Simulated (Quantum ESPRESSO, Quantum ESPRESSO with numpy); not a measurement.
# What limits the mobility in SrCl2

Estimate the carrier mobilities of SrCl2 from masses, dielectric constants, phonons and deformation potentials. The cell was relaxed beforehand at this level; its volume lies 7.5 % under that of the starting entry.

Calculated with Quantum ESPRESSO 7.5; DFT LDA, scalar-relativistic, plane waves, GBRV ultrasoft pseudopotentials.

### 1. The starting structure

The structure is cubic, space group Fm-3m (No. 225). Conventional cell: a = 6.799 Å, b = 6.799 Å, c = 6.799 Å, α = 90.00°, β = 90.00°, γ = 90.00°. Nearest to Sr lie 8 Cl at 2.94 Å. Nearest to Cl lie 4 Sr at 2.94 Å. Farther neighbours and most contacts between anions are not listed.

### 2. Ground state

The self-consistent density of the unstrained cell, on which its band runs build.

Input file scf.in:

```
 &control
    calculation='scf',
    prefix='x',
    outdir='./tmp',
    pseudo_dir='./pseudo',
    tprnfor=.true.,
    tstress=.true.,
 /
 &system
    ibrav=0,
    nat=3,
    ntyp=2,
    ecutwfc=40.0,
    ecutrho=240.0,
    occupations='fixed',
    nbnd=14,
 /
 &electrons
    conv_thr=1.0d-12,
    mixing_beta=0.7,
    electron_maxstep=100,
 /
ATOMIC_SPECIES
 Sr     87.6200  Sr.upf
 Cl     35.4500  Cl.upf
CELL_PARAMETERS angstrom
     0.000000000    3.399473375    3.399473375
     3.399473375    0.000000000    3.399473375
     3.399473375    3.399473375    0.000000000
ATOMIC_POSITIONS crystal
 Sr     0.000000000   0.000000000   0.000000000
 Cl     0.250000000   0.250000000   0.250000000
 Cl     0.750000000   0.750000000   0.750000000
K_POINTS automatic
 6 6 6 0 0 0
```

Command:

```sh
$ OMP_NUM_THREADS=1 mpirun -n 4 pw.x -nk 4 -in scf.in > scf.out
```

Output:

```text
Program PWSCF v.7.5

     This program is part of the open-source Quantum ESPRESSO suite
     for quantum simulation of materials; please cite
         "P. Giannozzi et al., J. Phys.:Condens. Matter 21 395502 (2009);
         "P. Giannozzi et al., J. Phys.:Condens. Matter 29 465901 (2017);
         "P. Giannozzi et al., J. Chem. Phys. 152 154105 (2020);
     in publications or presentations arising from this work. More details at

     Message from routine setup:
[...]
Total force =     0.000000     Total SCF correction =     0.000000

     Computing stress (Cartesian axis) and pressure

     negative rho (up, down):  9.375E-02 0.000E+00
          total   stress  (Ry/bohr**3)                   (kbar)     P=       -0.05
[...]
-0.00000000  -0.00000032  -0.00000000           -0.00       -0.05       -0.00
  -0.00000000  -0.00000000  -0.00000032           -0.00       -0.00       -0.05

     Writing all to output data dir ./tmp/x.save/ :
     XML data file, charge density, pseudopotentials, collected wavefunctions

   JOB DONE.
[key lines of the parts left out:]
!    total energy              =    -137.34669094 Ry
convergence has been achieved in  14 iterations
```

Wall time 11 s (4 MPI ranks of Arm Neoverse N1, shared host); peak memory 0.09 GiB.

Numbers from this step:

- free energy: -1868.6969 eV
- energy per atom: -622.8990 eV
- volume per atom: 26.19 Å³
- pressure: -0.005 GPa
- gap on the ground-state mesh: 5.101 eV

At this level the gap is 5.10 eV on the k-mesh of the self-consistent run, which can miss the band edges.

### 3. Curvature at the band edges

The curvature is taken from levels at small steps around each extremum, in 13 directions and at two step lengths.

Input file bands.in:

```
 &control
  verbosity = 'high'
    calculation='bands',
    prefix='x',
    outdir='./tmp',
    pseudo_dir='./pseudo',
 /
 &system
  nbnd = 21
    ibrav=0,
    nat=3,
    ntyp=2,
    ecutwfc=40.0,
    ecutrho=240.0,
    occupations='fixed',
 /
 &electrons
  diago_full_acc = .true.
  diago_thr_init = 1.0d-9
    conv_thr=1.0d-12,
    mixing_beta=0.7,
    electron_maxstep=100,
 /
ATOMIC_SPECIES
 Sr     87.6200  Sr.upf
 Cl     35.4500  Cl.upf
CELL_PARAMETERS angstrom
     0.000000000    3.399473375    3.399473375
     3.399473375    0.000000000    3.399473375
     3.399473375    3.399473375    0.000000000
ATOMIC_POSITIONS crystal
 Sr     0.000000000   0.000000000   0.000000000
 Cl     0.250000000   0.250000000   0.250000000
 Cl     0.750000000   0.750000000   0.750000000
K_POINTS crystal
 159
   0.000000000 -0.500000000 -0.500000000 1
   0.000000000 -0.478358280 -0.478358280 1
   0.021641720 -0.500000000 -0.478358280 1
   0.021641720 -0.478358280 -0.500000000 1
   0.015303007 -0.484696993 -0.469393987 1
  -0.015303007 -0.484696993 -0.500000000 1
   0.015303007 -0.469393987 -0.484696993 1
  -0.015303007 -0.500000000 -0.484696993 1
      [... 151 more points cut here ...]
```

Command:

```sh
$ OMP_NUM_THREADS=1 mpirun -n 4 pw.x -nk 4 -in bands.in > bands.out
```

Output:

```text
[banner, memory and clock lines left out]
Program PWSCF v.7.5

     Atomic positions and unit cell read from directory:
     ./tmp/x.save/

     Message from routine setup:
     using ibrav=0 with symmetry is DISCOURAGED, use correct ibrav instead

     G-vector sticks info

     bravais-lattice index     =            0
     lattice parameter (alat)  =       9.0850  a.u.
     unit-cell volume          =     530.2266 (a.u.)^3
     number of atoms/cell      =            3
     number of atomic types    =            2
     number of electrons       =        24.00
[...]
11.7699  12.2815  13.5456  13.9023  15.2884

          k =-0.7071 0.0306 0.0000 (  2272 PWs)   bands (ev):

[...]
11.7752  12.3753  13.5338  13.8761  15.2021

          k =-0.7071 0.0000 0.0306 (  2272 PWs)   bands (ev):

[...]
11.7752  12.3753  13.5338  13.8761  15.2021

     [... levels at further points cut ...]
          k =-0.6718-0.0353-0.0353 (  2266 PWs)   bands (ev):

   -28.7922 -11.4423 -10.9320 -10.9229  -9.1360  -8.7125   0.5323   1.5784
     1.5898   3.2019   3.2130   3.6669   8.8293  10.7500  11.2202  11.6725
    11.7741  12.4076  13.5936  13.8541  15.1538

     XML data file, pseudopotentials, collected wavefunctions
```

The job ended after 49 s (4 MPI ranks; peak memory 0.09 GiB).

This step gave:

```
gap                             : 5.101 eV
least direct gap at the extrema : 5.101 eV
```

Principal masses from central differences at 0.008 and 0.03 1/Å; none where several bands meet, where no mass tensor could be fitted or where the gap at the point is too small for a parabola; 0.04 and 0.08 1/Å away from Γ, extrapolated to zero step, since the plane-wave count jumps with k. Band extrema:

| band | point | k1 | k2 | k3 | valleys in the zone | degeneracy | E - E_VBM (eV) | direct gap there (eV) | m1 (m_e) | m2 (m_e) | m3 (m_e) | DOS mass of one valley (m_e) | conductivity mass (m_e) | non-parabolicity (1/eV) |
| --- | --- | --- | --- | --- | --- | --- | --- | --- | --- | --- | --- | --- | --- | --- |
| conduction | X | 0 | 0.5 | 0.5 | 3 | 1 | 5.101 | 5.101 | 0.593 | 0.593 | 0.913 | 0.685 | 0.672 | - |
| conduction | Γ | 0 | 0 | 0 | 1 | 1 | 5.174 | 5.551 | 0.363 | 0.363 | 0.363 | 0.363 | 0.363 | - |
| valence | X | 0 | 0.5 | 0.5 | 3 | 1 | 0 | 5.101 | 0.382 | 3.46 | 3.46 | 1.66 | 0.938 | - |

The refined gap is 5.101 eV, within a few meV of the value on the ground-state mesh.

### 4. Deformation potentials

Levels of different cells share no zero. Differences between bands need none; single edges are taken against the potential at the nuclei and a deep semicore band.

This step: DFT LDA, scalar-relativistic, plane waves, GBRV ultrasoft pseudopotentials (Quantum ESPRESSO with numpy post-processing).

Numbers from this step:

- bulk modulus: 44.3 GPa
- conduction volume potential: 3.721 eV, from the deepest semicore band
- valence volume potential: 2.832 eV, from the deepest semicore band
- C11: 82 GPa
- C12: 25.3 GPa
- C44: 11.6 GPa
- Ξu of the X valleys: -0.168 eV, Herring-Vogt Xi_u of that conduction valley
- effective acoustic potentials: 3.72 eV, electrons, as the scattering model takes them: the volume part, with a shear part where a uniaxial potential or b and d were obtained; below cubic symmetry the r.m.s. over the strain directions that were run, each counted once
- volume deformation potential of the gap: 0.889 eV, dE_gap/dlnV
- pressure coefficient of the gap: -20.1 meV/GPa

Central differences at +-0.01; hydro per unit volume strain; trig: xy = yz = xz; mean over a degenerate set; potential at the nuclei: smooth potential under a Gaussian of 0.2 Å, mean over atoms; neither reference gives absolute potentials. Deformation, by row:

| strain | band | point | kx (Å⁻¹) | ky (Å⁻¹) | kz (Å⁻¹) | dE/d(strain), from the electrostatic potential at the nuclei (eV) | the same from the deepest semicore band (eV) | lowest branch less the mean (eV) | highest branch less the mean (eV) |
| --- | --- | --- | --- | --- | --- | --- | --- | --- | --- |
| hydro | conduction | X | -0.924 | 0 | 0 | 1.338 | 3.721 | - | - |
| hydro | conduction | Γ | 0 | 0 | 0 | -3.44 | -1.057 | - | - |
| hydro | valence | X | -0.924 | 0 | 0 | 0.448 | 2.832 | - | - |
| zz | conduction | X | -0.924 | 0 | 0 | 1.396 | 3.783 | - | - |
| zz | conduction | X | 0 | 0 | -0.924 | 1.228 | 3.615 | - | - |
| zz | conduction | Γ | 0 | 0 | 0 | -3.415 | -1.028 | - | - |
| zz | valence | X | -0.924 | 0 | 0 | 2.674 | 5.061 | - | - |
| zz | valence | X | 0 | 0 | -0.924 | -4.001 | -1.614 | - | - |
| trig | conduction | X | -0.924 | 0 | 0 | -0.054 | -0.066 | - | - |
| trig | conduction | Γ | 0 | 0 | 0 | 0.009 | -0.004 | - | - |
| trig | valence | X | -0.924 | 0 | 0 | -0.013 | -0.025 | - | - |

One per cent more volume, by uniform scaling, moves the gap of 5.10 eV by +9 meV.

### 5. Linear response at Γ

Polar scattering is set by the two dielectric constants and the longitudinal optical modes, which linear response at the zone centre gives.

This step: DFT LDA, scalar-relativistic, plane waves, GBRV ultrasoft pseudopotentials (Quantum ESPRESSO 7.5).

Input file ph.in:

```
phonons
 &inputph
    prefix='x',
    outdir='./tmp',
    fildyn='g.dyn',
    tr2_ph=1.0d-16,
    epsil=.true.,
 /
0.000000000 0.000000000 0.000000000
```

scf.in is that of step 2.

Command:

```sh
$ OMP_NUM_THREADS=1 mpirun -n 4 ph.x -nk 4 -in ph.in > ph.out
```

Output:

```text
[banner, memory and clock lines left out]
Program PHONON v.7.5

     ./tmp/x.save/

     IMPORTANT: XC functional enforced from input :
     Exchange-correlation= PZ
                           (   1   1   0   0   0   0   0)
     Any further DFT definition will be discarded
     Please, verify this is what you really want

     G-vector sticks info

     Check: negative core charge=   -0.000003

     negative rho (up, down):  9.375E-02 0.000E+00
     Reading collected, re-writing distributed wavefunctions in ./tmp/

     Number and degeneracy of irreps per q-point
[...]
freq (    1) =      -0.148483 [THz] =      -4.952844 [cm-1]
     freq (    2) =      -0.148483 [THz] =      -4.952844 [cm-1]
     freq (    3) =      -0.148483 [THz] =      -4.952844 [cm-1]
[...]
freq (    8) =       5.742108 [THz] =     191.536120 [cm-1]
     freq (    9) =       5.742108 [THz] =     191.536120 [cm-1]
 **************************************************************************

     Mode symmetry, O_h (m-3m)  point group:

     freq (   1-   3) =         -5.0  [cm-1]   --> T_1u G_15  G_4- I
     freq (   4-   6) =        155.4  [cm-1]   --> T_1u G_15  G_4- I
     freq (   7-   9) =        191.5  [cm-1]   --> T_2g G_25' G_5+ R
```

Run time: 3.3 min. Hardware: 4 MPI ranks; peak memory 0.23 GiB; 13 min of CPU time.

ε∞:

```
3.13 0.00 0.00
0.00 3.13 0.00
0.00 0.00 3.13
```

Born charge (rows field, columns displacement), before the sum rule (e), principal values of the symmetric part by kind of site:

| atom | atoms with these values | low | middle | high | mean |
| --- | --- | --- | --- | --- | --- |
| Sr1 | 1 | 2.49 | 2.49 | 2.49 | 2.49 |
| Cl2 | 2 | -1.24 | -1.24 | -1.24 | -1.24 |

In full for Cl2:

```
-1.24  0.00  0.00
 0.00 -1.24  0.00
 0.00  0.00 -1.24
```

Normalised displacements of the dynamical-matrix file; no sum rule. Modes at Γ, with each element's share of the kinetic energy:

| mode | frequency (cm⁻¹) | symmetry | Sr % | Cl % |
| --- | --- | --- | --- | --- |
| 1 | -5.0 | T_1u G_15 G_4- I | 55 | 45 |
| 2 | -5.0 | T_1u G_15 G_4- I | 55 | 45 |
| 3 | -5.0 | T_1u G_15 G_4- I | 55 | 45 |
| 4 | 155.4 | T_1u G_15 G_4- I | 45 | 55 |
| 5 | 155.4 | T_1u G_15 G_4- I | 45 | 55 |
| 6 | 155.4 | T_1u G_15 G_4- I | 45 | 55 |
| 7 | 191.5 | T_2g G_25' G_5+ R | 0 | 100 |
| 8 | 191.5 | T_2g G_25' G_5+ R | 0 | 100 |
| 9 | 191.5 | T_2g G_25' G_5+ R | 0 | 100 |

Displacements in mode 4 (155.4 cm⁻¹), the largest set to 1:
```
Sr1  0.81 -0.29 -0.68
Cl2 -1.00  0.36  0.84
Cl3 -1.00  0.36  0.84
```

Displacements in mode 9 (191.5 cm⁻¹), the largest set to 1:
```
Sr1  0.00  0.00  0.00
Cl2 -0.54  0.22 -1.00
Cl3  0.54 -0.22  1.00
```

The ε∞ is isotropic, 3.13. Mean Born charge (rows field, columns displacement), before the sum rule: Sr1 2.49, Cl2 -1.24 e.

### 6. dynmat.x

The dynamical matrix is diagonalised with the sum rule, and the modes' dipoles give the ionic part of the static constant.

Input file dynmat.in:

```
 &input
    fildyn='g.dyn',
    asr='simple',
    fileig='dynmat.eig',
    lperm=.true.,
 /
```

Command:

```sh
$ dynmat.x -in dynmat.in > dynmat.out
```

Output:

```text
[banner, memory and clock lines left out]
Program DYNMAT v.7.5

     Reading Dynamical Matrix from file g.dyn
     ...Force constants read
     ...epsilon and Z* read
     A direction for q was not specified:TO-LO splitting will be absent

     Polarizability (A^3 units)
     multiply by 0.584406 for Clausius-Mossotti correction
        13.339257    0.000000    0.000000
         0.000000   13.339257    0.000000
         0.000000    0.000000   13.339257

     IR activities are in (D/A)^2/amu units

# mode   [cm-1]    [THz]      IR
    1     -0.00   -0.0000    0.0000
[...]
... with zone-center polar mode contributions
[...]
0.000000    7.225931   -0.000000
         0.000000   -0.000000    7.225931

00     0.000000   0.000000   )
 ( -0.674301   0.000000    -0.197315   0.000000    -0.079908   0.000000   )
 (  0.674301   0.000000     0.197315   0.000000     0.079908   0.000000   )
     freq (    9) =       5.743912 [THz] =     191.596265 [cm-1]
 ( -0.000000   0.000000    -0.000000   0.000000     0.000000   0.000000   )
 ( -0.197816   0.000000     0.678837   0.000000    -0.006971   0.000000   )
 (  0.197816   0.000000    -0.678837   0.000000     0.006971   0.000000   )
 **************************************************************************
```

The job ended after 0.5 s (1 thread; peak memory 0.23 GiB).

Unit eigenvectors of the mass-weighted matrix after the sum rule; no LO-TO term. Modes at Γ, with each element's share of the kinetic energy:

| mode | frequency (cm⁻¹) | symmetry | Sr % | Cl % |
| --- | --- | --- | --- | --- |
| 1 | 0.0 | T_1u G_15 G_4- I | 55 | 45 |
| 2 | 0.0 | T_1u G_15 G_4- I | 55 | 45 |
| 3 | 0.0 | T_1u G_15 G_4- I | 55 | 45 |
| 4 | 155.5 | T_1u G_15 G_4- I | 45 | 55 |
| 5 | 155.5 | T_1u G_15 G_4- I | 45 | 55 |
| 6 | 155.5 | T_1u G_15 G_4- I | 45 | 55 |
| 7 | 191.6 | T_2g G_25' G_5+ R | 0 | 100 |
| 8 | 191.6 | T_2g G_25' G_5+ R | 0 | 100 |
| 9 | 191.6 | T_2g G_25' G_5+ R | 0 | 100 |

Each mode apart, no LO-TO term. Lines of the infrared spectrum (strongest = 100):

| position (cm⁻¹) | lines merged | label | IR intensity, relative |
| --- | --- | --- | --- |
| 155 | 3 | T_1u G_15 G_4- I | 100 |
| 192 | 3 | T_2g G_25' G_5+ R | 0.0 |

ε₀ (ions relaxed, fixed cell):

```
7.23 0.00 0.00
0.00 7.23 0.00
0.00 0.00 7.23
```

The highest mode in this list at Γ, 191.6 cm⁻¹, is mostly motion of Cl (100 % of the kinetic energy). The strongest infrared line lies at 155 cm⁻¹ (T_1u G_15 G_4- I).

### 7. Zone-centre modes with the field of longitudinal waves

Input file dynmat.in:

```
 &input
    fildyn='g.dyn',
    asr='simple',
    fileig='dynmat.eig',
    q(1)=1.0,
    q(2)=0.0,
    q(3)=0.0,
 /
```

Command:

```sh
$ dynmat.x -in dynmat.in > dynmat.out
```

Output:

```text
[banner, memory and clock lines left out]
Program DYNMAT v.7.5

     Reading Dynamical Matrix from file g.dyn
     ...Force constants read
     ...epsilon and Z* read

     Polarizability (A^3 units)
     multiply by 0.584406 for Clausius-Mossotti correction
        13.339257    0.000000    0.000000
         0.000000   13.339257    0.000000
         0.000000    0.000000   13.339257

     IR activities are in (D/A)^2/amu units

# mode   [cm-1]    [THz]      IR
    1     -0.00   -0.0000    0.0000
    2     -0.00   -0.0000    0.0000
    3      0.00    0.0000    0.0000
[...]
freq (    7) =       5.743912 [THz] =     191.596265 [cm-1]
 (  0.000000   0.000000     0.000000   0.000000    -0.000000   0.000000   )
 (  0.000000   0.000000     0.000000   0.000000    -0.707107   0.000000   )
 (  0.000000   0.000000    -0.000000   0.000000     0.707107   0.000000   )
     freq (    8) =       5.743912 [THz] =     191.596265 [cm-1]
[...]
freq (    9) =       7.078260 [THz] =     236.105328 [cm-1]
[...]
(  0.613743   0.000000    -0.000000   0.000000    -0.000000   0.000000   )
 (  0.613743   0.000000     0.000000   0.000000     0.000000   0.000000   )
 **************************************************************************
```

It took 0.48 s on 1 thread; peak memory 0.23 GiB.

### 8. Polaron and mobility models

The masses and dielectric data now enter closed formulas: Feynman's polaron for polar coupling.

This step: DFT LDA, scalar-relativistic, plane waves, GBRV ultrasoft pseudopotentials (Quantum ESPRESSO with numpy post-processing).

Isotropic Froehlich model, one effective LO mode; binding, v, w, mass and radius near 0 K, while the mobility takes v and w at 300 K. Polarons, by row:

| carrier | Froehlich alpha | alpha hw (meV) | Feynman binding energy (meV) | v | w | model mass v²/w² (band masses) | radius (Å) | Hellwarth mobility at 300 K (cm²/Vs) |
| --- | --- | --- | --- | --- | --- | --- | --- | --- |
| electron | 3.23 | 94.4 | 99.5 | 3.43 | 2.46 | 1.94 | 18.5 | 8.86 |
| hole | 5.02 | 147 | 161 | 4.04 | 2.07 | 3.79 | 8.9 | 2.53 |

Polar modes alone. The electron mobility, Hellwarth polaron by temperature:

| temperature (K) | electron mobility, Hellwarth polaron (cm²/Vs) |
| --- | --- |
| 100 | 44.9 |
| 150 | 19 |
| 200 | 12.8 |
| 300 | 8.86 |
| 400 | 7.43 |
| 500 | 6.66 |
| 700 | 5.78 |

Polar modes alone. The hole mobility, Hellwarth polaron by temperature:

| temperature (K) | hole mobility, Hellwarth polaron (cm²/Vs) |
| --- | --- |
| 100 | 12.5 |
| 150 | 5.1 |
| 200 | 3.45 |
| 300 | 2.53 |
| 400 | 2.25 |
| 500 | 2.11 |
| 700 | 1.96 |

Formulas: α = (e²/4πε₀ħ)(1/ε∞ − 1/ε₀)√(m/2ħω) with the density-of-states mass of one valley; Feynman's variational v and w at temperature (Ōsaka), with Hellwarth's mobility on the conductivity mass; acoustic rate ∝ D² kT g(E)/C; Brooks–Herring impurities; elastic rates added at each energy, and the polar term solved with its in-scattering on Rode's ladder of energies E ± ħω; hydrogenic level 13.6 eV · m/ε₀² on the conductivity mass.

The models took:

| Quantity | Value |
| --- | --- |
| masses from | DFT LDA, scalar-relativistic, plane waves, GBRV ultrasoft pseudopotentials  |
| coupling from | DFT LDA, scalar-relativistic, plane waves, GBRV ultrasoft pseudopotentials  |
| ε∞ | 3.133  |
| ε static | 7.226  |
| LO energy | 29.27 meV, effective (Hellwarth-Biaggio B) |
| longitudinal modulus | 68.6 GPa |
| potential reference | deepest semicore band  |
| electron DOS mass | 0.685 m_e, one valley and band |
| electron conductivity mass | 0.672 m_e |
| electron valleys or bands | 3  |
| hole DOS mass | 1.66 m_e, one valley and band |
| hole conductivity mass | 0.938 m_e |
| hole valleys or bands | 3  |

### 9. What came out

```json
{
  "electron polaron": "α = 3.23, binding 99.5 meV, Hellwarth mobility (polar modes) 8.86 cm²/Vs at 300 K",
  "hole polaron": "α = 5.02, binding 161 meV, Hellwarth mobility (polar modes) 2.53 cm²/Vs at 300 K"
}
```

**Reading.** Both carriers couple with intermediate strength, and form large polarons of raised mass. No relaxation-time mobility is given for the electron: its polar coupling is too strong for a scattering picture. No relaxation-time mobility is given for the hole: its polar coupling is too strong for a scattering picture. The continuum model cannot tell whether a carrier traps itself on a few atoms, as holes do in many halides and oxides. These are closed-form models on parabolic, isotropic bands, good for trends. They leave out intervalley, optical deformation and piezoelectric scattering, so where polar coupling is weak the mobilities can be several times too high, for holes up to ten times. The order of the valleys is fragile: by their volume potentials in LDA the Γ valley drops below the X valley at a volume change of about +1.5 %, while the starting entry lies at +8.1 %, beyond that point. Semilocal functionals usually give gaps that are too small, and light masses that are too light along with them. Spin–orbit coupling is left out, which can shift and split bands of the heavier elements.

[Launcher and loader lines and one remark on files are left out of these logs.]

[Logs are printed without paths, hosts, clocks, repeated set-up lines and the standing remarks that a program may print on its own settings, such as how far it seeks lower states.]

[Hosts, paths, dates, database ids (printed as entryN), source tags and the programs' standing remarks are cut or masked in the printed files.]
